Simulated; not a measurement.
## Tuning the hybrid under G0W0: MoS2 (P6_3/mmc)

How do the start's gap and the G0W0 gap of MoS2 (P6_3/mmc) follow the exact-exchange fraction?

Method: G0W0 on a series of starts, plane waves, PAW.

The database entry behind the starting cell differs from later determinations by our own check (about 0.3 % long), so it need not match the best structure at ambient conditions.

## 1. Set-up

It takes space group P6_3/mmc (No. 194, hexagonal). The conventional cell has a = 3.169 Å, b = 3.169 Å, c = 12.324 Å, α = 90.00°, β = 90.00°, γ = 120.00°. Nearest to Mo lie 6 S at 2.41 Å. Nearest to S lie 3 Mo at 2.41 Å. Farther neighbours and most contacts between anions are not listed.

The cell and positions come from the Crystallography Open Database and are kept as given unless a step says otherwise. The default PAW set here is soft_2. Its files were made with PBE.

## 2. Start PBE

Now the one-shot GW correction: screening in the RPA, then the self-energy of the levels asked for.

This step: G0W0 on PBE, plane waves, PAW.

Input file input.yaml:

```yaml
crystal:
  lattice:
    - [3.169, 0.0, 0.0]
    - [-1.5845, 2.7444345046, 0.0]
    - [0.0, 0.0, 12.324]
  atoms:
    - { symbol: Mo, position: [0.3333333333, 0.6666666667, 0.25] }
    - { symbol: Mo, position: [0.6666666667, 0.3333333333, 0.75] }
    - { symbol: S, position: [0.3333333333, 0.6666666667, 0.623] }
    - { symbol: S, position: [0.6666666667, 0.3333333333, 0.123] }
    - { symbol: S, position: [0.3333333333, 0.6666666667, 0.877] }
    - { symbol: S, position: [0.6666666667, 0.3333333333, 0.377] }
kpoints:
  mp_grid: { grid: [6, 6, 2] }
hamiltonian:
  xc: pbe
scf:
  occupations: { method: fixed }
gw:
  n_empty_bands: 447
  ecut_chi: 150.0
  qp_bands: [v2, c2]
  qp_kpoints: band_edges
  screening: { model: contour_deformation }
```

Command:

```bash
dft run input.yaml --threads 3 --pin off --max-ram 92160MiB --backend cuda --events-out ev --progress --plain --runs-dir out --devices 1 --max-vram 13GiB  # rebuilt from the run's record
```

Numbers of over 12 decimals in the logs are rounded to 6 here.

Output:

```text
GPUs: using 1 of 1 available (devices: 1).
Engine: dft, x86_64-unknown-linux-gnu
Pseudopotentials: kind: paw
Pseudopotential: Mo, paw, valence charge 14, recommended cutoff 420 eV (normal), Mo.paw
Pseudopotential: S, paw, valence charge 6, recommended cutoff 420 eV (normal), S.paw
Functional definition: PBE
  parameter kappa = 0.804
  parameter beta = 0.066725
  exchange = pbe_x(kappa = kappa, mu = beta*pi^2/3)
  correlation = pbe_c(beta = beta)
device memory: the entry about to start is reckoned to put 1.1 GiB on a device that reports 56.4 GiB free (of which the cap on the GPU budget leaves the run 13.0 GiB)
GPU FFT provider: cuFFT
GPU libraries: cuBLAS 13.8.2, cuFFT 12.4.0, cuSOLVER 12.3.4
Crystal: 6 atoms, lattice volume = 107.183 Å³
Basis set: ecut = 420 eV, 2081 PW (Γ)
Bands: 32, of which v1, the nominal top of the filled ones, is band 26 counted from 1 (25 counted from 0)
Symmetry: 24 space group operations
Space group: P63/mmc (ITA 194), of the structure as read, at distance tolerance 4.8e-5 Å
k-points: 14 of 72
Non-local potential: Mo, projectors of the file, l = 0: 3, l = 1: 2, l = 2: 2, l = 3: 1
Non-local potential: S, projectors of the file, l = 0: 2, l = 1: 2, l = 2: 2
PAW form: soft (Blöchl's): semilocal exchange-correlation on the pseudo side does not see the compensation charge
PAW one-centre angular grid: Mo, 590 points (default); XC on 64 Gauss nodes
PAW one-centre angular grid: S, 110 points (default); XC on 64 Gauss nodes
Initial density: superposition of atomic densities (neutral atoms: chi_scale 0, normalization atom), corrected by the library's trained network
Initial wavefunctions: pseudopotential atomic-orbital guess
GPU buffer pool allocated for 51840 grid points (all kernels)
GPU transforms: local potential and band sums: pruned to the plane-wave sphere, on 24×24×90
Functional: x = pbe(κ = 0.804, μ = 0.219515), c = pbe(β = 0.066725)
SCF iter   1: F=—  HF=-13525.526697 eV  |F-HF|=—  |Δ(HF+E_count)|=         —  Δρ=5.46e-3  dr2=7.41e-3  ethr=1.77e-3  ⟨swp⟩=5.0  Hψ=1664  notcnv=0  defer=42
preconditioner: auto → Resta (q_TF=auto, 2.418 Å⁻¹)  ε∞=8.7  [insulator: Δε(μ)=0.887 eV  Ē_g=7.751 eV  n_scr=26 (ndim 8)  ℏωp=21.5 eV  f_vac=0.016  ε∞_Penn≈8.7]
SCF iter   2: F=—  HF=-13525.535933 eV  |F-HF|=—  |Δ(HF+E_count)|=   9.24e-3  Δρ=3.13e-3  dr2=2.37e-3  ethr=1.42e-5  ⟨swp⟩=2.0  Hψ=843  notcnv=0  defer=54
SCF iter   3: F=—  HF=-13525.540700 eV  |F-HF|=—  |Δ(HF+E_count)|=   4.77e-3  Δρ=4.94e-4  dr2=6.38e-4  ethr=4.55e-6  ⟨swp⟩=2.0  Hψ=698  notcnv=0  defer=54
SCF iter   4: F=—  HF=-13525.540635 eV  |F-HF|=—  |Δ(HF+E_count)|=   6.54e-5  Δρ=1.15e-4  dr2=1.09e-5  ethr=1.23e-6  ⟨swp⟩=2.1  Hψ=557  notcnv=0  defer=35
SCF iter   5: F=—  HF=-13525.540645 eV  |F-HF|=—  |Δ(HF+E_count)|=   1.04e-5  Δρ=5.19e-5  dr2=2.42e-6  ethr=2.09e-8  ⟨swp⟩=2.0  Hψ=619  notcnv=0  defer=2
SCF iter   6: F=—  HF=-13525.540647 eV  |F-HF|=—  |Δ(HF+E_count)|=   2.21e-6  Δρ=8.56e-6  dr2=1.01e-7  ethr=4.65e-9  ⟨swp⟩=2.0  Hψ=648  notcnv=0  defer=2
SCF iter   7: F=-13525.540647 eV  HF=-13525.540647 eV  |F-HF|=7.09e-10  |Δ(HF+E_count)|=   5.96e-8  Δρ=2.23e-6  dr2=6.40e-9  ethr=1.92e-10  ⟨swp⟩=4.9  Hψ=1310  notcnv=0
SCF 1 converged in 7 iterations: F = -13525.540647 eV  dr2 = 6.40e-9
[...]
device memory: the entry about to start is reckoned to put 1.2 GiB (of the 1.3 GiB reckoned in all, the device holds 0.1 GiB already) on a device that reports 57.4 GiB free (of which the cap on the GPU budget leaves the run 12.9 GiB)
NSCF: frozen V_eff on 14 k-points, pencils in batches of 32, up to order 128
[...]
device memory: the entry about to start is reckoned to put 4.8 GiB on a device that reports 60.4 GiB free (of which the cap on the GPU budget leaves the run 13.0 GiB)
NSCF: frozen V_eff on 14 k-points
G₀W₀ screening: q 1/14
[... further progress lines ...]
SCF converged after 7 iterations
Free energy (F): -13525.540647 eV
Harris-Foulkes:  -13525.540647 eV  (|F-HF|=7.09e-10)
Internal energy: -13525.540647 eV  (E = F + TS)
E sigma→0 (E₀):  -13525.540647 eV
Fermi energy:    10.896774 eV
--- Per-component energies (eV) ---
  E_band       = -312.442293
  E_kinetic    = 1312.080568
  E_local      = -3923.171117  (includes V_loc(G=0)·N_el)
  E_nonlocal   = 398.377367
  E_hartree    = 1508.576741
  E_xc         = -757.133550
  E_vxc        = -810.200444  (∫ρ·V_xc dr)
  E_paw        = -8803.054294  (= ΣΔE_a)
  E_vpaw       = -306.678742  (= ΣTr[D̂ρ^β])
  E_aug_tail   = 0.000083  (compensation charges beyond the density's cutoff)
  E_ewald      = -3261.216446
  E_smearing   = -0.000000  (= −TS)
  E_closure    = 0.000000  (closes the sum)
  Σ components = -13525.540647   (vs F -13525.540647, Δ=0.00e0)
--- Band table (eV; the first three rows and the last of 14) ---
  k-point 0: bands = [... 22 lower, 8.7669, 9.7117, 9.7496, 10.8968, 12.9944, 12.9944, 13.0224, 13.0224, ... 2 higher]
  k-point 1: bands = [... 22 lower, 8.7436, 8.7436, 10.6302, 10.6302, 12.9998, 12.9998, 12.9998, 12.9998, ... 2 higher]
  k-point 2: bands = [... 22 lower, 8.8399, 9.7099, 9.7325, 10.1259, 12.3854, 12.7493, 12.7590, 12.9531, ... 2 higher]
  k-point 13: bands = [... 22 lower, 8.0256, 8.0256, 10.2018, 10.2018, 11.9456, 11.9456, 13.1987, 13.1987, ... 2 higher]
--- G₀W₀: contour deformation, 7 samples at zero and on the imaginary axis and 1 off it, 72 q-points, 447 empty bands' worth ---
  eigenvalues of the whole cell's RPA ε∞ on this k-mesh (on a slab, of 1 + 4πα/V) = 6.2322, 15.0067, 15.0067; static W/v taken at q = 0 is 0.069631
  bands read: the sum over 473 bands ends inside a degenerate multiplet in 7 slots, whose members it reads at an even weight; the widest, k=1: bands 473 to 474 (counted from 1) at 1/2 each
  gw.qp_kpoints: band_edges: 12 of 14 stored k-points solved, in 1 pass; an edge of the gap read off the rows below is read off those points alone
    valence top: of the k-points left out ik 7 came nearest to being solved in a further pass, in band 25 (counted from 1, as in the quasiparticle table): it holds the edge there only if its correction is more favourable than any solved in that band by at least 1.278 eV; those differ by 0.409 eV
    conduction bottom: of the k-points left out ik 5 came nearest to being solved in a further pass, in band 27 (counted from 1, as in the quasiparticle table): it holds the edge there only if its correction is more favourable than any solved in that band by at least 0.667 eV; those differ by 0.249 eV
    ik  band        ε_KS         Σx   Σc(E_QP)       V_xc       Z   E_QP_lin       E_QP  E_QP is
     0    25      9.7496   -18.6978     0.9946   -17.5874  0.7288     9.6335     9.6338  root
     0    26     10.8968   -19.7402     0.4696   -19.1818  0.7361    10.8078    10.8079  root
     0    27     12.9944   -13.7864    -4.3866   -18.5169  0.7387    13.3406    13.3383  root
     0    28     12.9944   -13.7864    -4.3866   -18.5169  0.7387    13.3406    13.3383  root
     1    25     10.6302   -19.4298     0.7355   -18.5535  0.7378    10.4892    10.4894  root
     1    26     10.6302   -19.4298     0.7355   -18.5535  0.7378    10.4892    10.4894  root
     1    27     12.9998   -13.7331    -4.3820   -18.4521  0.7384    13.3391    13.3368  root
     1    28     12.9998   -13.7331    -4.3820   -18.4521  0.7384    13.3391    13.3368  root
     2    25      9.7325   -18.5719     1.9081   -16.2166  0.7449     9.2819     9.2853  root
     2    26     10.1259   -19.4072     0.8617   -18.4311  0.7345    10.0113    10.0115  root
     2    27     12.3854   -13.5782    -4.1518   -17.9885  0.7384    12.6451    12.6439  root
     2    28     12.7493   -14.1025    -4.1832   -18.5698  0.7293    13.0351    13.0334  root
     3    25     10.0751   -19.3895     0.9960   -18.2493  0.7349     9.9306     9.9309  root
     3    26     10.0751   -19.3895     0.9960   -18.2493  0.7349     9.9306     9.9309  root
[...]
12    28     11.9443   -16.1257    -4.0164   -20.5483  0.7310    12.3532    12.3504  root
    13    25     10.2018   -19.2682     0.4195   -18.8105  0.7372    10.1635    10.1635  root
    13    26     10.2018   -19.2682     0.4195   -18.8105  0.7372    10.1635    10.1635  root
    13    27     11.9456   -16.1207    -4.0160   -20.5422  0.7310    12.3539    12.3511  root
    13    28     11.9456   -16.1207    -4.0160   -20.5422  0.7310    12.3539    12.3511  root
```

Wall time 23 s (1 × NVIDIA H100 80GB HBM3 (shared by 6 runs) with 3 threads of AMD EPYC 7R13 (Zen 3), shared host); peak memory 1.8 GiB.

The column dr2 measures how far the density is from self-consistency, as an energy; F and HF (Harris–Foulkes) agree once it is small.

Numbers from this step:

* bands summed: 473
* RPA ε∞ on this mesh (eigenvalues): 6.232, 15.01, 15.01
* plane waves in the screening matrix: 463
* q-points in the mesh: 72
* G0W0 gap on the mesh: 1.241 eV
* k of the valence top: 0, 0, 0
* k of the conduction bottom: 0.1667, 0.1667, 0
* starting gap on the mesh: 0.8857 eV
* Z at the valence top: 0.7361
* Z at the conduction bottom: 0.7468
* least direct G0W0 gap on the computed points: 2.086 eV

The gap on the mesh goes from 0.89 eV to 1.24 eV, a correction of +0.36 eV. Between the two edge states, bare exchange in place of the xc potential would open the gap by 4.75 eV, and correlation takes back 4.39 eV.

## 3. Start PBE with 15 % exact exchange

The share of exact exchange in the start is moved, to follow start and result together. These starts are built on PBE, whatever the semilocal base run was.

This step: G0W0 on PBE (exact-exchange fraction 0.15), plane waves, PAW.

Edit input.yaml of step 2 so:

```diff
@@ -15,3 +15,3 @@
 hamiltonian:
-  xc: pbe
+  xc: { exchange: pbe, correlation: pbe, exx: { coeff: 0.15 } }
 scf:
```

Output:

```text
GPUs: using 1 of 1 available (devices: 1).
[...]
davidson cushion auto → on  (no smearing: the cushion is to keep the highest requested band from converging to the state above it; pin scf.eigensolver.cushion to override)
[...]
GPU FFT provider: cuFFT
GPU libraries: cuBLAS 13.8.2, cuFFT 12.4.0, cuSOLVER 12.3.4
Crystal: 6 atoms, lattice volume = 107.183 Å³
Basis set: ecut = 420 eV, 2081 PW (Γ)
Bands: 32, of which v1, the nominal top of the filled ones, is band 26 counted from 1 (25 counted from 0)
Symmetry: 24 space group operations
[...]
k-points: 14 of 72
[...]
GPU buffer pool allocated for 51840 grid points (all kernels)
[...]
SCF iter   1: F=—  HF=-13525.524321 eV  |F-HF|=—  |Δ(HF+E_count)|=         —  Δρ=5.52e-3  dr2=7.74e-3  ethr=1.77e-3  ⟨swp⟩=5.7  Hψ=1935  notcnv=0
[...]
0    25      9.2400   -18.7223     0.9391   -17.9722  0.7603     9.4286     9.4290  root
     0    26     10.4811   -19.7758     0.4957   -19.4384  0.7658    10.6392    10.6394  root
     0    27     13.4099   -13.6637    -4.2850   -17.9942  0.7669    13.4553    13.4553  root
     0    28     13.4099   -13.6637    -4.2850   -17.9942  0.7669    13.4553    13.4553  root
     1    25     10.1818   -19.4663     0.7297   -18.8712  0.7668    10.3162    10.3164  root
     1    26     10.1818   -19.4663     0.7297   -18.8712  0.7668    10.3162    10.3164  root
     1    27     13.4154   -13.6140    -4.2763   -17.9287  0.7667    13.4539    13.4539  root
     1    28     13.4154   -13.6140    -4.2763   -17.9287  0.7667    13.4539    13.4539  root
[...]
13    25      9.7684   -19.1704     0.3595   -19.0187  0.7667     9.9758     9.9761  root
    13    26      9.7684   -19.1704     0.3595   -19.0187  0.7667     9.9758     9.9761  root
    13    27     12.1957   -16.0196    -3.8569   -20.0225  0.7610    12.3420    12.3417  root
    13    28     12.1957   -16.0196    -3.8569   -20.0225  0.7610    12.3420    12.3417  root
[key lines of the parts left out:]
Free energy (F): -13529.094608 eV
Fermi energy:    10.481072 eV
```

Elapsed: 86 s, on 1 × NVIDIA H100 80GB HBM3 (shared by 6 runs) with 3 threads; peak memory 2.1 GiB; 1.8 min of CPU time.

This step gave:

| Quantity | Value |
| --- | --- |
| bands summed | 473 |
| RPA ε∞ on this mesh (eigenvalues) | 5.199, 11.72, 11.72 |
| plane waves in the screening matrix | 463 |
| q-points in the mesh | 72 |
| G0W0 gap on the mesh | 1.452 eV |
| k of the valence top | 0, 0, 0 |
| k of the conduction bottom | 0.1667, 0.1667, 0 |
| starting gap on the mesh | 1.607 eV |
| Z at the valence top | 0.7658 |
| Z at the conduction bottom | 0.7742 |
| least direct G0W0 gap on the computed points | 2.263 eV |

Against the run with 6×6×2 mesh, 447 empty bands, screening to 150 eV on PBE, the gap moves by +0.21 eV, while the start moved by +0.72 eV.

## 4. Start PBE with 20 % exact exchange

This step: G0W0 on PBE (exact-exchange fraction 0.2), plane waves, PAW.

Edit input.yaml of step 3 so:

```diff
@@ -15,3 +15,3 @@
 hamiltonian:
-  xc: { exchange: pbe, correlation: pbe, exx: { coeff: 0.15 } }
+  xc: { exchange: pbe, correlation: pbe, exx: { coeff: 0.2 } }
 scf:
```

Output:

```text
GPUs: using 1 of 1 available (devices: 1).
[...]
GPU FFT provider: cuFFT
GPU libraries: cuBLAS 13.8.2, cuFFT 12.4.0, cuSOLVER 12.3.4
Crystal: 6 atoms, lattice volume = 107.183 Å³
Basis set: ecut = 420 eV, 2081 PW (Γ)
Bands: 32, of which v1, the nominal top of the filled ones, is band 26 counted from 1 (25 counted from 0)
Symmetry: 24 space group operations
[...]
k-points: 14 of 72
[...]
1    27     13.5582   -13.5744    -4.2437   -17.7484  0.7746    13.4886    13.4886  root
     1    28     13.5582   -13.5744    -4.2437   -17.7484  0.7746    13.4886    13.4886  root
[...]
13    25      9.6250   -19.1350     0.3405   -19.0865  0.7750     9.9163     9.9169  root
    13    26      9.6250   -19.1350     0.3405   -19.0865  0.7750     9.9163     9.9169  root
    13    27     12.2785   -15.9894    -3.8070   -19.8525  0.7694    12.3346    12.3346  root
    13    28     12.2785   -15.9894    -3.8070   -19.8525  0.7694    12.3346    12.3346  root
[key lines of the parts left out:]
Free energy (F): -13530.305768 eV
Fermi energy:    10.336412 eV
```

Elapsed: 83 s, on 1 × NVIDIA H100 80GB HBM3 (shared by 6 runs) with 3 threads; peak memory 2.1 GiB; 2.1 min of CPU time.

This step gave:

- bands summed: 473
- RPA ε∞ on this mesh (eigenvalues): 4.951, 10.94, 10.94
- plane waves in the screening matrix: 463
- G0W0 gap on the mesh: 1.520 eV
- k of the valence top: 0, 0, 0
- k of the conduction bottom: 0.1667, 0.1667, 0
- starting gap on the mesh: 1.857 eV
- least direct G0W0 gap on the computed points: 2.315 eV

Against the run with 6×6×2 mesh, 447 empty bands, screening to 150 eV on PBE with 15 % exact exchange, the gap moves by +0.07 eV, while the start moved by +0.25 eV.

## 5. Start PBE with 40 % exact exchange

This step: G0W0 on PBE (exact-exchange fraction 0.4), plane waves, PAW.

Edit input.yaml of step 4 so:

```diff
@@ -15,3 +15,3 @@
 hamiltonian:
-  xc: { exchange: pbe, correlation: pbe, exx: { coeff: 0.2 } }
+  xc: { exchange: pbe, correlation: pbe, exx: { coeff: 0.4 } }
 scf:
```

Output:

```text
GPUs: using 1 of 1 available (devices: 1).
[...]
GPU FFT provider: cuFFT
GPU libraries: cuBLAS 13.8.2, cuFFT 12.4.0, cuSOLVER 12.3.4
Crystal: 6 atoms, lattice volume = 107.183 Å³
Basis set: ecut = 420 eV, 2081 PW (Γ)
Bands: 32, of which v1, the nominal top of the filled ones, is band 26 counted from 1 (25 counted from 0)
Symmetry: 24 space group operations
[...]
k-points: 14 of 72
[...]
1    27     14.1496   -13.4169    -4.1211   -17.0005  0.8014    13.6145    13.6122  root
     1    28     14.1496   -13.4169    -4.1211   -17.0005  0.8014    13.6145    13.6122  root
[...]
13    25      9.0601   -18.9798     0.2674   -19.3461  0.8030     9.6919     9.6938  root
    13    26      9.0601   -18.9798     0.2674   -19.3461  0.8030     9.6919     9.6938  root
    13    27     12.6014   -15.8874    -3.6160   -19.1928  0.7976    12.2914    12.2908  root
    13    28     12.6014   -15.8874    -3.6160   -19.1928  0.7976    12.2914    12.2908  root
[key lines of the parts left out:]
Free energy (F): -13535.278415 eV
Fermi energy:    9.728034 eV
```

Run time: 70 s. Hardware: 1 × NVIDIA H100 80GB HBM3 (shared by 6 runs) with 3 threads; peak memory 2.1 GiB.

Numbers from this step:

- bands summed: 473
- RPA ε∞ on this mesh (eigenvalues): 4.225, 8.660, 8.660
- plane waves in the screening matrix: 463
- G0W0 gap on the mesh: 1.784 eV
- k of the valence top: 0, 0, 0
- k of the conduction bottom: 0.1667, 0.1667, 0
- starting gap on the mesh: 2.872 eV
- least direct G0W0 gap on the computed points: 2.495 eV

Against the run with 6×6×2 mesh, 447 empty bands, screening to 150 eV on PBE with 20 % exact exchange, the gap moves by +0.26 eV, while the start moved by +1.02 eV.

## 6. Start PBE with 50 % exact exchange

This step: G0W0 on PBE (exact-exchange fraction 0.5), plane waves, PAW.

Edit input.yaml of step 5 so:

```diff
@@ -15,3 +15,3 @@
 hamiltonian:
-  xc: { exchange: pbe, correlation: pbe, exx: { coeff: 0.4 } }
+  xc: { exchange: pbe, correlation: pbe, exx: { coeff: 0.5 } }
 scf:
```

Output:

```text
GPUs: using 1 of 1 available (devices: 1).
[...]
GPU FFT provider: cuFFT
GPU libraries: cuBLAS 13.8.2, cuFFT 12.4.0, cuSOLVER 12.3.4
Crystal: 6 atoms, lattice volume = 107.183 Å³
Basis set: ecut = 420 eV, 2081 PW (Γ)
Bands: 32, of which v1, the nominal top of the filled ones, is band 26 counted from 1 (25 counted from 0)
Symmetry: 24 space group operations
[...]
k-points: 14 of 72
[...]
1    27     14.4568   -13.3387    -4.0628   -16.6116  0.8125    13.6711    13.6668  root
     1    28     14.4568   -13.3387    -4.0628   -16.6116  0.8125    13.6711    13.6668  root
[...]
13    25      8.7848   -18.8936     0.2317   -19.4670  0.8147     9.5873     9.5900  root
    13    26      8.7848   -18.8936     0.2317   -19.4670  0.8147     9.5873     9.5900  root
    13    27     12.7556   -15.8477    -3.5237   -18.8772  0.8093    12.2627    12.2614  root
    13    28     12.7556   -15.8477    -3.5237   -18.8772  0.8093    12.2627    12.2614  root
[key lines of the parts left out:]
Free energy (F): -13537.839571 eV
Fermi energy:    9.406146 eV
```

Elapsed: 58 s, on 1 × NVIDIA H100 80GB HBM3 (shared by 6 runs) with 3 threads; peak memory 2.1 GiB; 83 s of CPU time.

Numbers from this step:

| Property | Result |
| --- | --- |
| bands summed | 473 |
| RPA ε∞ on this mesh (eigenvalues) | 3.964, 7.860, 7.860 |
| plane waves in the screening matrix | 463 |
| G0W0 gap on the mesh | 1.912 eV |
| k of the valence top | 0, 0, 0 |
| k of the conduction bottom | 0.1667, 0.1667, 0 |
| starting gap on the mesh | 3.348 eV |
| least direct G0W0 gap on the computed points | 2.570 eV |

Against the run with 6×6×2 mesh, 447 empty bands, screening to 150 eV on PBE with 40 % exact exchange, the gap moves by +0.13 eV, while the start moved by +0.48 eV.

(Continued in part 2 of 2.)

[Paths, hosts, dates, memory and timing lines, banners, echoed tables and standing remarks are left out of the program output.]

[Logs are printed without paths, hosts, clocks, repeated set-up lines and the standing remarks that a program may print on its own settings, such as how far it seeks lower states.]

[Runs of the session that timed out or met a known fault of the program may be left out.]

[Cells called generated may have been cut or substituted from an entry of the Crystallography Open Database or the Materials Project.]

[Hosts, paths, dates, database ids (printed as entryN), source tags and the programs' standing remarks are cut or masked in the printed files.]
